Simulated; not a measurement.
# The hydrogen on a lattice site H_O in SiO2 (P3_221) at charge +1, part 2 of 2

Wanted: the geometry of H_O at charge +1 in SiO2 (P3_221), and the states that it brings. We take a cell of 72 host atoms with 1 O taken out and 1 H put in.

Plane-wave PAW DFT, PBEsol; relaxation and single points of a defect supercell at fixed charge in a uniform background.

So far: The structure; Geometry, PBEsol.

## (3) Single point

Level of this step: plane-wave PAW DFT, PBEsol; single point of a charged defect supercell on the structure relaxed with PBEsol; PAW set soft_1.

The relaxed structure is kept and the sampling changed to a 2×2×2 shifted mesh. This run also reports how far each state near the gap is spread.

The sampling is now a 2×2×2 shifted mesh.

Input file qp1.point/input.yaml:

```yaml
crystal:
  checkpoint: "../qp1.relax.run"
  host: checkpoint
total_charge: 1
basis:
  ecutwfc: 420
  xc_grid: 2
hamiltonian:
  xc: pbesol
  pseudopotentials: { kind: paw, paw: { folder: soft_1 }, xc_functional: pbe }
kpoints:
  mp_grid: { grid: [2, 2, 2], shift: [0.5, 0.5, 0.5] }
scf:
  occupations: { method: fermi_dirac, width: 0.01 }
  max_iter: 60
output:
  forces: true
  eigenvalues: true
  charged_corrections:
    epsilon: [2.49, 2.49, 2.52]
    static_epsilon: [4.63, 4.63, 4.85]
    defect_position: [0.293754, 0.427321, 0.440657]
  eigenstates: { localisation: true }
  populations: true
  band_densities: [{ bands: [v1, v1] }, { bands: [c1, c1] }]
  write_density: true
  write_potential: true
  volumetric_format: npy
  elf: true
checkpoint:
  read: "../qp1.relax.run"
  write: "../qp1.point.run"
  compress: false
  write_wavefunctions: false
  write_every: 100000
```

The run is started by

```
dft run input.yaml --threads 4 --pin off --max-ram 7536MiB --backend cpu --events-out ev --progress --plain --runs-dir out
```

Numbers of over 12 decimals in the logs are rounded to 6 here.

The program printed:

```text
[...]
crystal.checkpoint: the structure is that of <dir>, a `relax` run, at its step 9: its result, under pbesol at a charge of 1 e; 72 atoms read, 0 with a starting moment; crystal.structure_sha256 for this input is
[...]
Crystal: 72 atoms, lattice volume = 923.038 Å³
Basis set: ecut = 420 eV, 18049 PW (Γ), exchange–correlation on 144×144×150 points (8 copies of the dense FFT grid, shifted against one another)
Bands: 261, of which v1, the nominal top of the filled ones, is band 189 counted from 1 (188 counted from 0)
Symmetry: 1 space group operations
[...]
k-points: 4 of 8 (time reversal used)
[...]
SCF iter   4: F=-41375.882403 eV  HF=-41375.882403 eV  |F-HF|=2.90e-8  |Δ(HF+E_count)|=   1.69e-7  Δρ=2.39e-6  dr2=5.80e-8  ethr=2.65e-11  ⟨swp⟩=11.8  Hψ=8962  notcnv=0
SCF 1 converged in 4 iterations: F = -41375.882403 eV  dr2 = 5.80e-8
[...]
SCF converged after 4 iterations
Free energy (F): -41375.882403 eV
[...]
Internal energy: -41375.882403 eV  (E = F + TS)
E sigma→0 (E₀):  -41375.882403 eV
Fermi energy:    4.430278 eV
[...]
--- Forces (eV/Å), atoms counted from 1 ---
  atom   1  Si    -0.00212477     0.00077900     0.00690052
  atom   2  Si    -0.00167607    -0.00679762     0.00100372
  [... 1 atom left out ...]
  atom   4  O     -0.00894867     0.00385554    -0.00303448
  atom   5  H     -0.00157538    -0.00070415    -0.00339193
  [... 1 atom left out ...]
  atom   7  O     -0.00398486     0.00236597     0.00041717
  [... 3 atoms left out ...]
  atom  11  Si    -0.00767569    -0.01098018     0.01217135
  [... 3 atoms left out ...]
  atom  15  O      0.00266890     0.00120946    -0.00982339
  [... 1 atom left out ...]
  atom  17  O     -0.00950222     0.01053030    -0.01375153
  [... 3 atoms left out ...]
  atom  21  Si    -0.00214031     0.00785974     0.00441541
  [... 3 atoms left out ...]
  atom  25  O      0.00444763    -0.00218626     0.00066484
  [... 1 atom left out ...]
  atom  27  O      0.01003909    -0.00207953    -0.00055517
  [... 8 atoms left out ...]
  atom  36  O      0.00764970     0.00271176     0.00035501
  [... 36 atoms left out ...]
  max |Σ_I F_I| component: 1.46e-4 eV/Å
[...]
F Makov-Payne    = n/a  (the rows are of the electrons' constant alone; dft place-levels tells what screens the charge)
[...]
--- Band table (eV) ---
[...]
[... further k-points left out ...]
--- Löwdin populations: 72 sites ---
  site symbol       q [e]
     0     Si      2.2867
     1     Si      2.2909
  [... 1 atom left out ...]
     3      O      6.7161
     4      H      1.1689
  [... 1 atom left out ...]
     6      O      6.7193
  [... 3 atoms left out ...]
    10     Si      2.3674
  [... 3 atoms left out ...]
    14      O      6.7177
  [... 1 atom left out ...]
    16      O      6.7183
  [... 3 atoms left out ...]
    20     Si      2.3503
  [... 3 atoms left out ...]
    24      O      6.7143
  [... 1 atom left out ...]
    26      O      6.7116
  [... 8 atoms left out ...]
    35      O      6.7420
  [... 36 atoms left out ...]
  spilling = 0.013875 (of n_electrons = 378.000000)
--- Band densities, each state counted as filled ---
  window                                       electrons  max residual (eV)  cut levels
  bands: [v1, v1]                               2.000000             1.8e-9           0
  bands: [c1, c1]                               2.000000             1.4e-4           0
```

Elapsed: 76 s, on 4 threads of Arm Neoverse V1, shared host; peak memory 4.2 GiB.

In the SCF lines HF is the Harris–Foulkes energy and dr2 the Hartree energy of the density residual, in eV; the loop may stop once dr2 is under the threshold and the program's other checks hold. Hψ counts applications of the Hamiltonian.

Under PBEsol at a 2×2×2 shifted mesh the largest force component on this structure is 0.01 eV/Å.

From eigenstates.tsv, first k-point; energies on the run's zero. The participation number counts the atoms that a state is spread over, of 72; bands count from 0.

```csv
spin,band,energy (eV),occupation,participation,largest share on,share
both,183,2.059,2.00,36.1,O62,0.06
both,184,2.086,2.00,34.4,O8,0.06
both,185,2.109,2.00,26.0,O68,0.08
both,186,2.154,2.00,34.7,O34,0.06
both,187,2.187,2.00,34.7,O69,0.05
both,188,2.203,2.00,28.5,O72,0.08
both,189,6.663,0.00,6.5,H5,0.26
both,190,8.676,0.00,61.9,H5,0.04
both,191,9.198,0.00,30.0,H5,0.13
both,192,9.379,0.00,32.0,H5,0.11
both,193,9.513,0.00,35.0,H5,0.08
```

Under PBEsol at the first k-point of a 2×2×2 shifted mesh, the highest filled state is spread over 28 of 72 atoms, and the lowest empty one, 4.46 eV above it, is spread over 7 of 72 atoms.

Valence electrons by atom (Löwdin), nearest atoms first, with the excess over far atoms of the same element, which can also hold differences between inequivalent host sites (the log counts sites from 0):

```csv
atom,distance from the centre (Å),electrons,excess
H5,0.19,1.169,-
Si21,1.69,2.350,0.060
Si11,1.72,2.367,0.077
O25,2.43,6.714,-0.022
O15,2.55,6.718,-0.019
O17,2.58,6.718,-0.018
O4,2.60,6.716,-0.020
O27,2.61,6.712,-0.025
```

Smooth density of the highest filled band in the bc plane at fractional x = 0.294, through the centre, with atoms of Si and H and O within 0.45 Å of it.

Ten steps, logarithmic in the rise over the least value, from '0' (0.00 × 1e-2 Å⁻³) to '9' (3.99 × 1e-2 Å⁻³), each cell a mean:
```
5200121001279731000000023698
3113454202599620011332036997
0024675302576300024653125762
0013554200233100024553102332
0221122100000001102321000000
1454100000000114531000000011
4564200000001257752000000023
4443100000001246642000000023
1111000000000123320000000011
0000000000000000000000000000
0000000000000000000110000000
0000000000000000000110000111
0000000000000000000000001452
0000111000011000011100002773
0000121000000000011100001331
0100010000000000000000000000
1221000000000000000000000000
2443100000000000000000000001
5664100000000001000000000013
5653100000000000000000000013
2321000000000000000000000001
0000000000000000000000000000
1000121111011100000000000122
3100121000135420000000001455
```
Columns run along b (9.9 Å), rows up along c (10.9 Å). Atoms in or near the plane, at fractional coordinates: Si at (0.27, 0.00), H at (0.41, 0.43), Si at (0.25, 0.50), O at (0.43, 0.94), Si at (0.77, 0.00), O at (0.92, 0.43), Si at (0.77, 0.51), O at (0.93, 0.94).

Smooth density of the lowest empty band in the bc plane at fractional x = 0.294, through the centre, with atoms of Si and H and O within 0.45 Å of it.

Ten steps, logarithmic in the rise over the least value, from '0' (0.00 Å⁻³) to '9' (0.44 Å⁻³), each cell a mean:
```
0000000000000000000000000000
0000000000000000000000000000
0000000000000000000000000000
0000000000000000000000000000
0000000000000000000000000000
0000000000000000000000000000
0000000000000000000000000000
0000000000000000000000000000
0000000000110000000000000000
0000000013331000000000000000
0000000146653100000000000000
0000002479874000000000000000
0000002689973343101000001111
0000112688745776323101102321
0000121355358998512001000100
0000010010268987410000000000
0000000000256753100000000000
0000000000133212100000000000
0000000000000012000000000000
0000000000000000000000000000
0000000000000000000000000000
0000000000000000000000000000
0000000000000000000000000000
0000000000000000000000000000
```
Columns run along b (9.9 Å), rows up along c (10.9 Å). Atoms in or near the plane, at fractional coordinates: Si at (0.27, 0.00), H at (0.41, 0.43), Si at (0.25, 0.50), O at (0.43, 0.94), Si at (0.77, 0.00), O at (0.92, 0.43), Si at (0.77, 0.51), O at (0.93, 0.94).

Valence density in the bc plane at fractional x = 0.294, through the centre, with atoms of Si and H and O within 0.45 Å of it. It is the smooth field of the valence electrons, not physical close to the nuclei.

Ten steps, logarithmic in the rise over the least value, from '_' (0.0 e/Å³) to '@' (6.7 e/Å³), each cell a mean:
```
==::..::--==------==##%%@@%%==::..::--====----++##%%@@%%
++--::--==++==----==##@@@@%%++--::--==++++==--==##@@@@%%
++----==++++==--::--++####**++----==++++++--::--++####**
------======--::....::--====------======--::....::--====
======--::::..________..::--======--::::..________..::--
******==::..__________..::==****++--::..__________..::==
**##**==::______________::==**##**==::______________::==
++++++--..______________..--==++==--..______________..--
::::::..............______..::::::........::::..______..
________..::------::..______________..::------::..______
________::--====----::..____________..----------::::....
::____..::------------::::..______..::------::--==++++--
--::..::--==------====++==::....::--======----++##%%%%**
++--::--++++==------++****==::::--++++++==----++%%@@@@%%
==----==++++==--::::--======----==++++++==::::--**##%%**
------======--::......::----------====--::......--======
======--::::..________..::--======--::..________..::::--
****++--::____________..::==****++--..____________..::==
****++--..____________..::==****++--..______________::==
==++==::..______________..--====--::..______________..--
::::::..............______....::..........::....______..
________..::------::..______________..::------::..______
________..----==----::::::..________..--====----::::::..
::..__..::------::--==++++==::..__..::------::--==++++==
```
Columns run along b (9.9 Å), rows up along c (10.9 Å). Atoms in or near the plane, at fractional coordinates: Si at (0.27, 0.00), H at (0.41, 0.43), Si at (0.25, 0.50), O at (0.43, 0.94), Si at (0.77, 0.00), O at (0.92, 0.43), Si at (0.77, 0.51), O at (0.93, 0.94).

From the caveats of place-levels on the PBEsol run of this state at a 2×2×2 shifted mesh, each cut to its opening words:

- charge +1: its displacements don't fall off away from the defect: farther atoms stand 0.028 Å off the host's places

## (4) Results

- charge: +1
- total moment: none, the run has no spin polarisation
- energy gained in the first finished relaxation of this state as set up: 2.84 eV, from the randomly displaced start
- largest displacement from the ideal sites: 0.26 Å
- neighbours of H5: Si 1.65, Si 1.69, O 2.52, O 2.55, O 2.55, O 2.55, O 2.56, O 2.58 Å
- correction by place-levels, image charge and alignment (PBEsol): 0.33 eV
- move of H5 off its site: 0.19 Å
- highest filled state at the first k-point: spread over 28 of 72 atoms
- lowest empty state at the first k-point: 4.46 eV above it, spread over 7 of 72 atoms

What this shows: At charge +1 the cell relaxes by 2.84 eV from its start (a figure that depends in part on that start) in its first finished relaxation; after the last one (PBEsol) atoms stand up to 0.26 Å from the ideal sites; at the first k-point the highest filled state is spread over 28 of 72 atoms and the lowest empty one lies 4.46 eV above it. place-levels (PBEsol) holds charge +1 at 0 μB, and puts (+2/+1) at 0.00 eV (with band filling) and (+1/0) at 3.71 eV above the valence top, with a gap of 5.72 eV. The energy fell by 2.840 eV from the randomly displaced start; against the sites as typed, O25 ends farthest off, by 0.26 Å, once the mean shift is taken out. Against a neutral run at the same places, place-levels reads the difference in charge as narrow (1.44 Å where it is widest against the cell, wide from 1.48 Å); the carrier so read can be that of either run. Keep in mind: PBEsol makes the gap too small and tends to spread out bound carriers.

[Logs are printed without paths, hosts, clocks, repeated set-up lines and the standing remarks that a program may print on its own settings, such as how far it seeks lower states.]

[Hosts, paths, dates, database ids (printed as entryN), source tags and the programs' standing remarks are cut or masked in the printed files.]

[A defect's name tells the site on which it was built; relaxed atoms can leave that site.]

[For some hosts the program warned that the k-mesh of the response run may be too coarse for force constants and the static dielectric constant; such warnings are not shown here.]
